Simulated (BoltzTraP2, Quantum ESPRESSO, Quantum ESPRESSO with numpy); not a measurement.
# MgS: polar coupling, polarons and model mobilities, part 2 of 2

Wanted: Fröhlich constants, polaron energies and a first estimate of mobilities in MgS. The cell was relaxed beforehand at this level; its volume lies 0.9 % under that of the starting entry.

Quantum ESPRESSO 7.5; DFT PBEsol, scalar-relativistic, plane waves, GBRV ultrasoft pseudopotentials.

So far, mean eps_0 (ions relaxed, fixed cell): step 6 (modes, infrared intensities and the static constant) 6.78.

### 8. Polaron and mobility models

The masses and dielectric data now enter closed formulas: Feynman's polaron for polar coupling, and, with the potentials and the stiffness, relaxation times for acoustic, polar and impurity scattering.

This step: DFT PBEsol, scalar-relativistic, plane waves, GBRV ultrasoft pseudopotentials (Quantum ESPRESSO with numpy post-processing).

Numbers from this step:

| Item | Value |
| --- | --- |
| electron hydrogenic level | 73.9 meV, effective-mass donor or acceptor, conductivity mass and static constant |
| electron bohr radius | 14.4 Å |
| Fröhlich estimate of the gap shift | -166.9 meV, zero-point, weak-coupling estimate |

Parabolic valleys; elastic rates added, polar scattering with in-scattering (Rode's ladder). Electrons at 300 K, model:

| n = N_ionised (cm^-3) | mobility (cm²/Vs) | \|S\| (uV/K) | conductivity (S/cm) | power factor (uW/cm K²) |
| --- | --- | --- | --- | --- |
| 1.00e15 | 372 | 858 | 0.0597 | 0.0439 |
| 1.00e16 | 352 | 662 | 0.564 | 0.247 |
| 1.00e17 | 280 | 474 | 4.48 | 1.01 |
| 1.00e18 | 176 | 295 | 28.2 | 2.46 |
| 1.00e19 | 121 | 136 | 194 | 3.61 |
| 1.00e20 | 99.3 | 42 | 1590 | 2.78 |

Parabolic valleys; elastic rates added, polar scattering with in-scattering (Rode's ladder). Holes at 300 K, model:

| n = N_ionised (cm^-3) | mobility (cm²/Vs) | \|S\| (uV/K) | conductivity (S/cm) | power factor (uW/cm K²) |
| --- | --- | --- | --- | --- |
| 1.00e15 | 9.31 | 1271 | 0.00149 | 0.00241 |
| 1.00e16 | 9.27 | 1073 | 0.0148 | 0.0171 |
| 1.00e17 | 9 | 877 | 0.144 | 0.111 |
| 1.00e18 | 7.97 | 686 | 1.28 | 0.602 |
| 1.00e19 | 6.11 | 501 | 9.79 | 2.46 |
| 1.00e20 | 5.42 | 301 | 86.9 | 7.89 |

Isotropic Froehlich model, one effective LO mode; binding, v, w, mass and radius near 0 K, while the mobility takes v and w at 300 K. Polarons, by row:

| carrier | Froehlich alpha | alpha hw (meV) | Feynman binding energy (meV) | v | w | model mass v²/w² (band masses) | radius (Å) | Hellwarth mobility at 300 K (cm²/Vs) |
| --- | --- | --- | --- | --- | --- | --- | --- | --- |
| electron | 0.725 | 37.9 | 38.4 | 3.03 | 2.85 | 1.12 | 51.1 | 198 |
| hole | 2.47 | 129 | 135 | 3.28 | 2.59 | 1.6 | 7.82 | 6.62 |

300 K, model. Table of mobility by carriers; values in cm²/Vs:

| carriers (cm^-3) | electron, mobility | hole, mobility |
| --- | --- | --- |
| 1.0e15 | 372 | 9.31 |
| 1.0e16 | 352 | 9.27 |
| 1.0e17 | 280 | 9 |
| 1.0e18 | 176 | 7.97 |
| 1.0e19 | 121 | 6.11 |
| 1.0e20 | 99.3 | 5.42 |

Models at n = N_ionised = 1e16 cm^-3; no intervalley or optical deformation scattering. The electron mobility by temperature; values in cm²/Vs:

| temperature (K) | Hellwarth polaron | acoustic | polar optical | impurity | total |
| --- | --- | --- | --- | --- | --- |
| 100 | 5080 | 2.6e5 | 31000 | 6740 | 4610 |
| 150 | 945 | 1.4e5 | 3860 | 10500 | 2240 |
| 200 | 426 | 91500 | 1260 | 14500 | 1010 |
| 300 | 198 | 49800 | 379 | 23400 | 352 |
| 400 | 135 | 32400 | 205 | 33200 | 198 |
| 500 | 107 | 23200 | 143 | 43700 | 140 |
| 700 | 80.9 | 14000 | 97.5 | 66600 | 96.1 |

Models at n = N_ionised = 1e16 cm^-3; no intervalley or optical deformation scattering. Table of hole mobility by temperature; values in cm²/Vs:

| temperature (K) | Hellwarth polaron | acoustic | polar optical | impurity | total |
| --- | --- | --- | --- | --- | --- |
| 100 | 170 | 102 | 1570 | 2550 | 81.8 |
| 150 | 31.4 | 55.7 | 196 | 4200 | 39.1 |
| 200 | 14.1 | 36.1 | 63.9 | 6020 | 21.2 |
| 300 | 6.62 | 19.7 | 19.2 | 10100 | 9.27 |
| 400 | 4.64 | 12.8 | 10.4 | 14600 | 5.58 |
| 500 | 3.77 | 9.14 | 7.25 | 19500 | 3.96 |
| 700 | 2.97 | 5.52 | 4.93 | 30300 | 2.52 |

Formulas: α = (e²/4πε₀ħ)(1/ε∞ − 1/ε₀)√(m/2ħω) with the density-of-states mass of one valley; Feynman's variational v and w at temperature (Ōsaka), with Hellwarth's mobility on the conductivity mass; acoustic rate ∝ D² kT g(E)/C; Brooks–Herring impurities; elastic rates added at each energy, and the polar term solved with its in-scattering on Rode's ladder of energies E ± ħω; hydrogenic level 13.6 eV · m/ε₀² on the conductivity mass. The relaxation-time rows were computed again from the same inputs, since a first pass had left out the in-scattering and read low.

The models took:

| Item | Value |
| --- | --- |
| masses from | DFT PBEsol, scalar-relativistic, plane waves, GBRV ultrasoft pseudopotentials  |
| coupling from | DFT PBEsol, scalar-relativistic, plane waves, GBRV ultrasoft pseudopotentials  |
| ε∞ | 4.21  |
| ε static | 6.777  |
| LO energy | 52.33 meV, effective (Hellwarth-Biaggio B) |
| longitudinal modulus | 85.4 GPa |
| potential reference | deepest semicore band  |
| electron DOS mass | 0.25 m_e, one valley and band |
| electron conductivity mass | 0.25 m_e |
| electron valleys or bands | 1  |
| electron deformation potential | 1.83 eV (0.5 at least) |
| hole DOS mass | 2.91 m_e, one valley and band |
| hole conductivity mass | 1.45 m_e |
| hole valleys or bands | 3  |
| hole deformation potential | 6.07 eV (0.5 at least) |

### 9. Outcome

```yaml
electron_polaron: α = 0.725, binding 38.4 meV, Hellwarth mobility (polar modes) 198 cm²/Vs at 300 K
hole_polaron: α = 2.47, binding 135 meV, Hellwarth mobility (polar modes) 6.62 cm²/Vs at 300 K
electron_mobility_model_300_k_1e17_cm_minus3: 280 cm²/Vs
hole_mobility_model_300_k_1e17_cm_minus3: 9 cm²/Vs
electron_hydrogenic_level: 73.9 meV, effective-mass donor or acceptor, conductivity mass and static constant
electron_bohr_radius: 14.4 Å
froehlich_estimate_of_the_gap_shift: -166.9 meV, zero-point, weak-coupling estimate
```

**Reading.** The relaxation-time mobilities include in-scattering, computed again from the inputs after a first pass without it. The electron couples weakly to the polar modes (α under 1), and a band picture holds. The hole couples with intermediate strength, and forms a large polaron of raised mass. The continuum model cannot tell whether a carrier traps itself on a few atoms, as holes do in many halides and oxides. Two models stand side by side: the polaron model dresses the carrier and counts polar modes alone, while the relaxation-time model keeps the bare mass and adds acoustic and impurity scattering, so their mobilities need not agree. Hellwarth's formula also reads low where kT is well under the phonon energy, by about 3kT/2ħω. For electrons at 300 K and 1e16 cm⁻³ the polar optical scattering limits the model's mobility. For holes at 300 K and 1e16 cm⁻³ the polar optical scattering limits the model's mobility. These are closed-form models on parabolic, isotropic bands, good for trends. They leave out intervalley, optical deformation and piezoelectric scattering, so where polar coupling is weak the mobilities can be several times too high, for holes up to ten times. Semilocal functionals usually give gaps that are too small, and light masses that are too light along with them. Without spin–orbit coupling the valence top is threefold; the coupling would split off one band and change the heavy-hole masses.

Measured cost of this study's runs, whether or not they are used above (PBEsol, MgS, 2 atoms, cutoff 45 Ry), on shared hosts:

| program | run | k-mesh | hardware | runs | wall time |
| --- | --- | --- | --- | --- | --- |
| Quantum ESPRESSO's pw.x | SCF | 6×6×6 | 4 MPI ranks of Arm Neoverse V2 | 1 | 3.2 s |
| Quantum ESPRESSO's pw.x | bands at fixed density | – | 4 MPI ranks of Arm Neoverse V2 | 1 | 15 s |
| Quantum ESPRESSO's ph.x | phonons by linear response | 6×6×6 | 4 MPI ranks of Arm Neoverse V2 | 1 | 39 s |
| Quantum ESPRESSO's dynmat.x | zone-centre modes, IR and Raman | 6×6×6 | 1 thread of Arm Neoverse V2 | 2 | 0.47 s each |

Each time is that of one step. Some steps read the files of earlier runs, which need not all be listed here.

[Launcher and loader lines and one remark on files are left out of these logs.]

[Logs are printed without paths, hosts, clocks, repeated set-up lines and the standing remarks that a program may print on its own settings, such as how far it seeks lower states.]

[Hosts, paths, dates, database ids (printed as entryN), source tags and the programs' standing remarks are cut or masked in the printed files.]
